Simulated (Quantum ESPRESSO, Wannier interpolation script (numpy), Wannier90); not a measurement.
# Berry curvature and Hall response of MnAu, part 3 of 3

How large a transverse current does the Berry curvature of MnAu drive, and how does it follow the filling?

Quantum ESPRESSO and Wannier90; PBE, plane waves, spinors with spin–orbit coupling; Wannier interpolation.

So far. Step 2 (Self-consistent run): The run ends ferromagnetic, in the typed pattern.

## Step 9: Interpolation on dense meshes

Level of this step: Wannier interpolation of PBE plane-wave DFT on spinors with spin-orbit coupling, PseudoDojo norm-conserving fully relativistic potentials; rigid bands, intrinsic parts; majority spin along the axis (Wannier interpolation script (numpy)).

The Berry curvature peaks sharply where spin–orbit coupling splits states near the Fermi energy, so the sum is repeated on finer meshes, and a temperature smooths the occupation step.

A script takes Wannier90's subspace and gauge as they are, with no iterations of its own, and reads the exact spin matrices. Pairs of states closer than 0.02 eV are damped in the spin and orbital sums (the key broadening serves the optics alone). Meshes are rounded to multiples of the Wannier mesh, and the results are averaged over the point group, which imposes its zeros and equalities. The key l_leaves_out drops the listed p shells from the orbital operator. Vectors are given as (σ_yz, σ_zx, σ_xy). The axis is that of the majority spin, which the programs print as a positive magnetization (up less down electrons); the magnetic moment of electrons points against their spin, so papers that count along it give the other sign.

The input, berry.in:

```
seed = w
model = wannier90
reduce_mesh = true
fermi_energy = 17.09972
temperature = 300
threads = 4
electrons = 18
moments = 0.000 -0.000 4.008  0.000 0.000 0.092
meshes = 32 32 32  64 64 64  96 96 96
outer_window = 7.77 55.31
frozen_window = 7.77 20.1
l_leaves_out = 2 5  # p shells of the metals
broadening = 0.05
plane = -0.0 -0.5 -0.5  0 1 0  0 0 1
plane_points = 61
node_window = 0.2
node_mesh = 14
```

The run is started by

```bash
python berry.py berry.in
```

The log of the run:

```text
Wannier interpolation of Berry-phase quantities

 bands 74, functions 36, k-points 64 (4 4 4), neighbours 6
 states in the outer window: 64 to 73; frozen: 20 to 25
 subspace: Omega_I = 25.3808 A^2 [...]; least singular value of the projections 2.06e-01; [...]; share on the trial orbitals 0.9903
 total spread 44.1559 A^2
   n      centre (A)                     spread (A^2)
   1    1.5944    1.5944    1.6549     1.7639
   2    1.5944    1.5944    1.6549     1.8968
   3    1.5944    1.5944    1.6549     1.8193
   4    1.5944    1.5944    1.6549     1.9635
   5    1.5944    1.5944    1.6549     1.7865
   6    1.5944    1.5944    1.6549     1.9179
[...]
sums are averaged over 16 operations of the point group (8 with time reversal)
 Fermi level of the model for 18 electrons at 300 K: 17.1259 eV (+26 meV from the typed one)
 model ready after 14 s

 anomalous Hall conductivity at the Fermi level (S/cm)
   mesh            T = 0: yz          zx          xy    |  T: yz          zx          xy       seconds   points summed
   32   32   32          0.0         0.0       -98.5  |         0.0         0.0      -153.4      23.5     32768
   64   64   64          0.0         0.0      -174.2  |         0.0         0.0      -185.0      18.5     25920
   96   96   96          0.0         0.0      -185.0  |         0.0         0.0      -199.1      54.5     75712
 mesh 32 32 32: spin Hall z:xy x:yz y:zx      69.0     151.7    -106.5; orbital     757.8     826.5     748.5; Nernst   0.000   0.000   0.494
 mesh 64 64 64: spin Hall z:xy x:yz y:zx      66.3     182.0    -131.7; orbital     755.6     826.7     742.2; Nernst   0.000   0.000   0.526
 mesh 96 96 96: spin Hall z:xy x:yz y:zx      69.8     176.4    -126.2; orbital     754.9     827.3     743.7; Nernst   0.000   0.000   0.317
 largest part removed by the averaging on the shifted mesh 32 32 32 (noise of model and mesh): ahc 10, shc 22, ohc 5

 at the Fermi level, T = 300 K: states below 18.000, density of states 1.038 /eV a cell
 anomalous Nernst conductivity yz zx xy (A/(m K)):     0.000     0.000     0.317
 plasma energies xx yy zz (eV):    6.685    6.685    6.663
 spin moment of the model (muB):    0.000    0.000    4.184
 orbital moment about the atoms (muB):   0.0000   0.0000   0.0314
 spin Hall conductivity ((hbar/e) S/cm); rows current, columns field
   x         0.0        0.0        0.0
             0.0        0.0      176.4
             0.0      126.2        0.0
   y         0.0        0.0     -176.4
             0.0        0.0        0.0
          -126.2        0.0        0.0
   z         0.0       69.8        0.0
           -69.8        0.0        0.0
             0.0        0.0        0.0
 orbital (atom-centred) Hall conductivity ((hbar/e) S/cm); rows current, columns field
   x         0.0        0.0        0.0
             0.0        0.0      827.3
             0.0     -743.7        0.0
   y         0.0        0.0     -827.3
             0.0        0.0        0.0
           743.7        0.0        0.0
   z         0.0      754.9        0.0
          -754.9        0.0        0.0
             0.0        0.0        0.0
[...]
curvature map on 61 x 61 points: largest |Omega| x y z (A^2)        0.0       20.9       26.3

 touching points of neighbouring bands within 0.2 eV: 17 found (4 s; the search isn't exhaustive)
    k (fractional)              lower band  E-EF (eV)  Chern number
   0.3342   0.3342   0.3648       18      -0.048 line or unresolved
  -0.4197  -0.3913   0.0000       19       0.186 line or unresolved
  -0.3461  -0.2027   0.5000       18       0.121 line or unresolved
  -0.2027  -0.3461  -0.5000       18       0.121 line or unresolved
   0.3983   0.3983   0.2166       18      -0.118       -1
   0.3983  -0.3983   0.2166       18      -0.118       -1
  -0.3983   0.3983   0.2166       18      -0.118       -1
  -0.3342  -0.3342  -0.3648       18      -0.048 line or unresolved
   0.2774   0.2848   0.5000       18       0.198 line or unresolved
   0.2848   0.2774   0.5000       18       0.198 line or unresolved
  -0.5000  -0.5000  -0.0525       19      -0.172       +1
  -0.5000   0.5000   0.0525       19      -0.172       -1
  -0.3983  -0.3983  -0.2166       18      -0.118       +1
  -0.3342   0.3342   0.3648       18      -0.048 line or unresolved
   0.3342  -0.3342   0.3648       18      -0.048 line or unresolved
   0.3983   0.3983  -0.2166       18      -0.118       +1
  -0.2685  -0.2932   0.5000       18       0.196 line or unresolved

 done after 118 s
```

Run time: 2 min. Hardware: 4 threads of Intel Xeon Platinum 8488C (Sapphire Rapids), shared host; peak memory 0.35 GiB.

Counting electrons on the dense mesh moves the Fermi energy by +26 meV from the typed one; the mesh and smearing of the self-consistent run and the miss of the model all enter. All sums of the script use the moved value.

The model follows the run's bands within 1.5 eV of the Fermi energy to 14 meV r.m.s. and 84 meV at worst, inside the 50 and 400 meV that were set as limits.

On the meshes from coarse to fine the Hall conductivity along the spin axis at 300 K reads -153, -185 and -199 S/cm. The last step changes it by about 7 %.

On the meshes from coarse to fine the spin Hall component z:xy at 300 K reads 69, 66 and 70 (hbar/e) S/cm. The last step changes it by about 5 %.

T = 300 K, mesh [96, 96, 96]. The anomalous Hall conductivity, xy by shift of the Fermi energy, zero at the neutral filling:

| shift of the Fermi energy (eV) | anomalous Hall conductivity, xy (S/cm) |
| --- | --- |
| -1.50 | 132 |
| -1.40 | 426 |
| -1.30 | 557 |
| -1.20 | 490 |
| -1.10 | 141 |
| -1.00 | -76.3 |
| -0.90 | -160 |
| -0.80 | -175 |
| -0.65 | -208 |
| -0.55 | -223 |
| -0.45 | -226 |
| -0.35 | -204 |
| -0.25 | -207 |
| -0.15 | -283 |
| -0.05 | -162 |
| 0.00 | -199 |
| 0.05 | -208 |
| 0.15 | -139 |
| 0.25 | -264 |
| 0.35 | -357 |
| 0.45 | -378 |
| 0.55 | -449 |
| 0.65 | -254 |
| 0.80 | -274 |
| 0.90 | -74.3 |
| 1.00 | 322 |
| 1.10 | 256 |
| 1.20 | 122 |
| 1.30 | 105 |
| 1.40 | 149 |
| 1.50 | 185 |

T = 300 K, mesh [96, 96, 96]. Table of spin Hall conductivity, z:xy by shift of the Fermi energy, zero at the neutral filling:

shift of the Fermi energy (eV), spin Hall conductivity, z:xy ((hbar/e) S/cm) and a bar from the least value:
```
    -1.50        612 ##############################
    -1.40        532 ##########################
    -1.30        494 #########################
    -1.20        449 #######################
    -1.10        386 ####################
    -1.00        382 ####################
    -0.90        366 ###################
    -0.80        356 ##################
    -0.65        311 ################
    -0.55        276 ###############
    -0.45        241 #############
    -0.35        215 ############
    -0.25        188 ###########
    -0.15        132 ########
    -0.05         75 ######
     0.00         70 #####
     0.05         73 #####
     0.15        108 #######
     0.25        208 ############
     0.35        262 ##############
     0.45        262 ##############
     0.55        193 ###########
     0.65        126 ########
     0.80        -46 
     0.90         -9 ##
     1.00        105 #######
     1.10         77 ######
     1.20         43 ####
     1.30         18 ###
     1.40         12 ###
     1.50         20 ###
```

Sign(Ω) log10(1 + |Ω|/Å²), Ω along z of the filled states over k along [0.0, 1.0, 0.0] and k along [0.0, 0.0, 1.0].

Ten even steps from '0' (-0.28) to '9' (0.89), each cell a mean:
```
433322211111000000111112223334
333642211111000000111112246333
239753321111100001111123357932
126001111111111111111111100621
113300011111134431111110003311
110421222211111111112222124011
111332222221111111122222233111
111233222222111111222222332111
111032222222222222222222230111
111022222222222222222222220111
111012222222222222222222210111
111012222222222222222222210111
111022222222222222222222220111
111032222222222222222222230111
111233222222111111222222332111
111332222221111111122222233111
110421222211111111112222124011
113300011111134431111110003311
126001111111111111111111100621
239753321111100001111123357932
333642211111000000111112246333
433322211111000000111112223334
```
Columns: k along [0.0, 1.0, 0.0] from -0.5 to 0.5; rows upwards: k along [0.0, 0.0, 1.0] from -0.5 to 0.5.

Touching points found near the Fermi energy:

| k1 | k2 | k3 | lower band of the model | E - EF (eV) | Chern number (0: line or unresolved) |
| --- | --- | --- | --- | --- | --- |
| 0.3342 | 0.3342 | 0.3648 | 18 | -0.048 | 0 |
| -0.4197 | -0.3913 | 0 | 19 | 0.186 | 0 |
| -0.3461 | -0.2027 | 0.5 | 18 | 0.121 | 0 |
| -0.2027 | -0.3461 | -0.5 | 18 | 0.121 | 0 |
| 0.3983 | 0.3983 | 0.2166 | 18 | -0.118 | -1 |
| 0.3983 | -0.3983 | 0.2166 | 18 | -0.118 | -1 |
| -0.3983 | 0.3983 | 0.2166 | 18 | -0.118 | -1 |
| -0.3342 | -0.3342 | -0.3648 | 18 | -0.048 | 0 |
| 0.2774 | 0.2848 | 0.5 | 18 | 0.198 | 0 |
| 0.2848 | 0.2774 | 0.5 | 18 | 0.198 | 0 |
| -0.5 | -0.5 | -0.0525 | 19 | -0.172 | 1 |
| -0.5 | 0.5 | 0.0525 | 19 | -0.172 | -1 |
| -0.3983 | -0.3983 | -0.2166 | 18 | -0.118 | 1 |
| -0.3342 | 0.3342 | 0.3648 | 18 | -0.048 | 0 |
| 0.3342 | -0.3342 | 0.3648 | 18 | -0.048 | 0 |
| 0.3983 | 0.3983 | -0.2166 | 18 | -0.118 | 1 |
| -0.2685 | -0.2932 | 0.5 | 18 | 0.196 | 0 |

Lorentzian half width 0.05 eV; sound only where both levels lie in the frozen window. Table of interband conductivity by photon energy:

| photon energy (eV) | Re xx = Re yy (S/cm) | Re zz (S/cm) | Re xy (S/cm) | Im xy (S/cm) |
| --- | --- | --- | --- | --- |
| 0.0000 | 2315 | 2490 | -206 | 0 |
| 0.2500 | 3757 | 3503 | -393 | -99 |
| 0.5000 | 3701 | 2904 | -160 | -423 |
| 0.7500 | 2107 | 1852 | 60 | -235 |
| 1.0000 | 1392 | 1261 | 92 | -133 |
| 1.2500 | 1119 | 1027 | 80 | -51 |
| 1.5000 | 1070 | 1051 | 21 | -4 |
| 1.7500 | 1338 | 1295 | -25 | -32 |
| 2.0000 | 1862 | 1887 | -36 | -61 |
| 2.2500 | 2240 | 2205 | -35 | -118 |
| 2.5000 | 2409 | 2451 | 64 | -137 |
| 2.7500 | 2652 | 2846 | 60 | -83 |
| 3.0000 | 3080 | 2987 | 76 | -49 |
| 3.2500 | 3694 | 3311 | 53 | -50 |
| 3.5000 | 3654 | 3634 | 35 | -75 |
| 3.7500 | 3569 | 3527 | 35 | -136 |
| 4.0000 | 3997 | 3743 | 77 | -314 |
| 4.2500 | 4548 | 4242 | 691 | -171 |
| 4.5000 | 5517 | 5132 | 632 | 332 |
| 4.7500 | 5956 | 6449 | 78 | 648 |
| 5.0000 | 6818 | 6818 | -13 | 180 |
| 5.2500 | 6607 | 8305 | 24 | 552 |
| 5.5000 | 5837 | 6265 | -316 | 478 |
| 5.7500 | 4812 | 5102 | -520 | 128 |
| 6.0000 | 4065 | 4318 | -490 | -61 |

## Step 10: Spin Hall conductivity by postw90

postw90 gives one component by its own formula, as a check of size and sign.

The input, w.win:

```
(the same file with)
berry = true
berry_task = shc
shc_method = qiao
berry_kmesh = 20 20 20
shc_alpha = 2
shc_beta = 3
shc_gamma = 1
kubo_adpt_smr = false
kubo_smr_fixed_en_width = 0.05
fermi_energy_min = 16.0997
fermi_energy_max = 18.0997
fermi_energy_step = 0.1
```

The run is started by

```bash
OMP_NUM_THREADS=1 mpirun -n 4 postw90.x w > shc.out
```

The log of the run:

```text
[excerpt: banners, tables of k-points and intermediate centres left out]
                                    SYSTEM
                                    ------
                              Lattice Vectors (Ang)
                    a_1     3.188725   0.000000   0.000000
                    a_2     0.000000   3.188725   0.000000
                    a_3     0.000000   0.000000   3.309863
                   Unit Cell Volume:      33.65458  (Ang^3)
                        Reciprocal-Space Vectors (Ang^-1)
                    b_1     1.970438   0.000000   0.000000
                    b_2     0.000000   1.970438   0.000000
                    b_3     0.000000   0.000000   1.898322
 *----------------------------------------------------------------------------*
 |   Site       Fractional Coordinate          Cartesian Coordinate (Ang)     |
 +----------------------------------------------------------------------------+
 | mn   1   0.50000   0.50000   0.50000   |    1.59436   1.59436   1.65493    |
 | au   1   0.00000   0.00000   0.00000   |    0.00000   0.00000   0.00000    |
 *----------------------------------------------------------------------------*
 *-------------------------------- POSTW90 -----------------------------------*
 |  Number of Wannier Functions               :                36             |
 |  Number of electrons per state             :                 1             |
 |  Scissor shift applied to conduction bands :             0.000             |
 |  Number of valence bands                   :       not defined             |
 |  Fermi energy     :      21 steps from   16.100 to   18.100 eV             |
 |  Output verbosity (1=low, 5=high)          :                 1             |
 |  Timing Level (1=low, 5=high)              :                 1             |
[... cut ...]
 +----------------------------------------------------------------------------+
 | Completeness relation is fully satisfied [Eq. (B1), PRB 56, 12847 (1997)]  |
 +----------------------------------------------------------------------------+
 |                  b_k Vectors (Ang^-1) and Weights (Ang^2)                  |
 |                  ----------------------------------------                  |
 |            No.         b_k(x)      b_k(y)      b_k(z)        w_b           |
 |            ---        --------------------------------     --------        |
 +----------------------------------------------------------------------------+
 |                           b_k Directions (Ang^-1)                          |
 |                           -----------------------                          |
 |            No.           x           y           z                         |
 |            ---        --------------------------------                     |
 +----------------------------------------------------------------------------+
 Reading restart information from file w.chk :
 written on   at 21:50:23 ... done
 Reading overlaps from w.mmn in get_AA_R
 Reading spin matrices from w.spn in get_SS_R : Created
 Reading spin matrices from w.spn in get_SHC_R : Created
 Reading overlaps from w.mmn in get_SHC_R
 Properties calculated in module  b e r r y
   * Spin Hall Conductivity
     Qiao's SHC (Phys.Rev.B 98.214402)
     Fermi energy scan
 Calculation started
   k-points       wall      diff
 Interpolation grid: 20 20 20
 Using fixed smearing
       fixed smearing width    0.050 eV
 Output data files related to Spin Hall conductivity:
   * w-shc-fermiscan.dat
 All done: postw90 exiting
```

Hardware: 4 MPI ranks.

The component asked for, x:yz, has its spin off the axis of the moments.

T = 0 K, mesh [20, 20, 20]. The spin Hall conductivity, x:yz by shift of the Fermi energy, zero at the Fermi energy typed for the model:

| shift of the Fermi energy (eV) | spin Hall conductivity, x:yz ((hbar/e) S/cm) |
| --- | --- |
| -1.000 | 155 |
| -0.900 | 142 |
| -0.800 | 116 |
| -0.700 | 15 |
| -0.600 | -26.2 |
| -0.500 | -65.6 |
| -0.400 | -45.5 |
| -0.300 | -53.4 |
| -0.200 | -15.6 |
| -0.100 | 240 |
| 0.000 | 8.6 |
| 0.100 | 18.6 |
| 0.200 | -122 |
| 0.300 | 266 |
| 0.400 | -26.4 |
| 0.500 | 78.5 |
| 0.600 | 592 |
| 0.700 | 365 |
| 0.800 | 228 |
| 0.900 | 788 |
| 1.000 | 816 |

The scan is centred on the Fermi energy typed for the model. At zero temperature and on this coarse mesh it is a rough check: at zero shift it gives 8.6, and the dense sum at 300 K gave 176 for this component, at a Fermi energy moved by +26 meV. The two also damp close pairs of states differently (0.05 and 0.02 eV), which matters where spin–orbit splittings are that small.

## Step 11: By hand

The volume an atom is 16.83 Å³, and its cube root, d = 2.56 Å, serves as a length scale. One conductance quantum over that length gives (e²/h)/d = 3.874×10⁻⁵ S / 2.56×10⁻⁸ cm = 1513 S/cm. The computed -199 S/cm is -0.13 of that. For a sample with a resistivity of 50 μΩ cm (σ = 2×10⁴ S/cm, a value assumed for the example) the Hall angle would be -199/20000 = -0.99 %.

## Step 12: Summary of results

| Item | Value |
| --- | --- |
| state | ferromagnetic |
| anomalous Hall conductivity at 300 K (yz, zx, xy) | 0, 0, -199 S/cm |
| anomalous Nernst conductivity at 300 K | 0, 0, 0.32 A/(m K), in doubt |
| spin Hall conductivity z:xy (spin:current,field) at 300 K | 70 (hbar/e) S/cm |
| Wannier functions | 36, miss along the path 14 meV r.m.s. near the Fermi energy |

**Reading.** At 300 K the intrinsic Hall conductivity along the spin axis is -199 S/cm. The spin Hall conductivity z:xy is 70 (hbar/e) S/cm, a small value. In doubt: the Nernst value (not converged in the mesh; not checked against a second model). A shift of the Fermi energy by ±0.1 eV moves the largest component between -208 and -162 S/cm. The curvature on the map reaches about 26 Å². The search found 7 touching points with a Chern number within 0.2 eV of the Fermi energy; their charges sum to -1, so the list is not whole. In the results only the spin Hall component with the spin along the moments is given; where spin–orbit splittings are small, it also hangs on the damping of close pairs (0.02 eV here). Only the intrinsic part is computed; wherever there are carriers, scattering adds side-jump and skew parts of either sign. The typed magnetic state was kept; it was not shown to be the lowest, and a real sample may order otherwise. The cell comes from a database of computed structures and need not be a phase that has been made.

[Logs and program files are shortened in this print: banners, set-up blocks, solver, clock and traceback lines can be left out without a mark of their own.]

[Logs are printed without paths, hosts, clocks, repeated set-up lines and the standing remarks that a program may print on its own settings, such as how far it seeks lower states.]

[Hosts, paths, dates, database ids (printed as entryN), source tags and the programs' standing remarks are cut or masked in the printed files.]

[Where a cell is said to come from a database of computed structures, the database is the Materials Project.]

[Lattice constants of own cells that a recipe calls measured were typed without a cited source.]

[This study's Quantum ESPRESSO runs used version 7.5.]
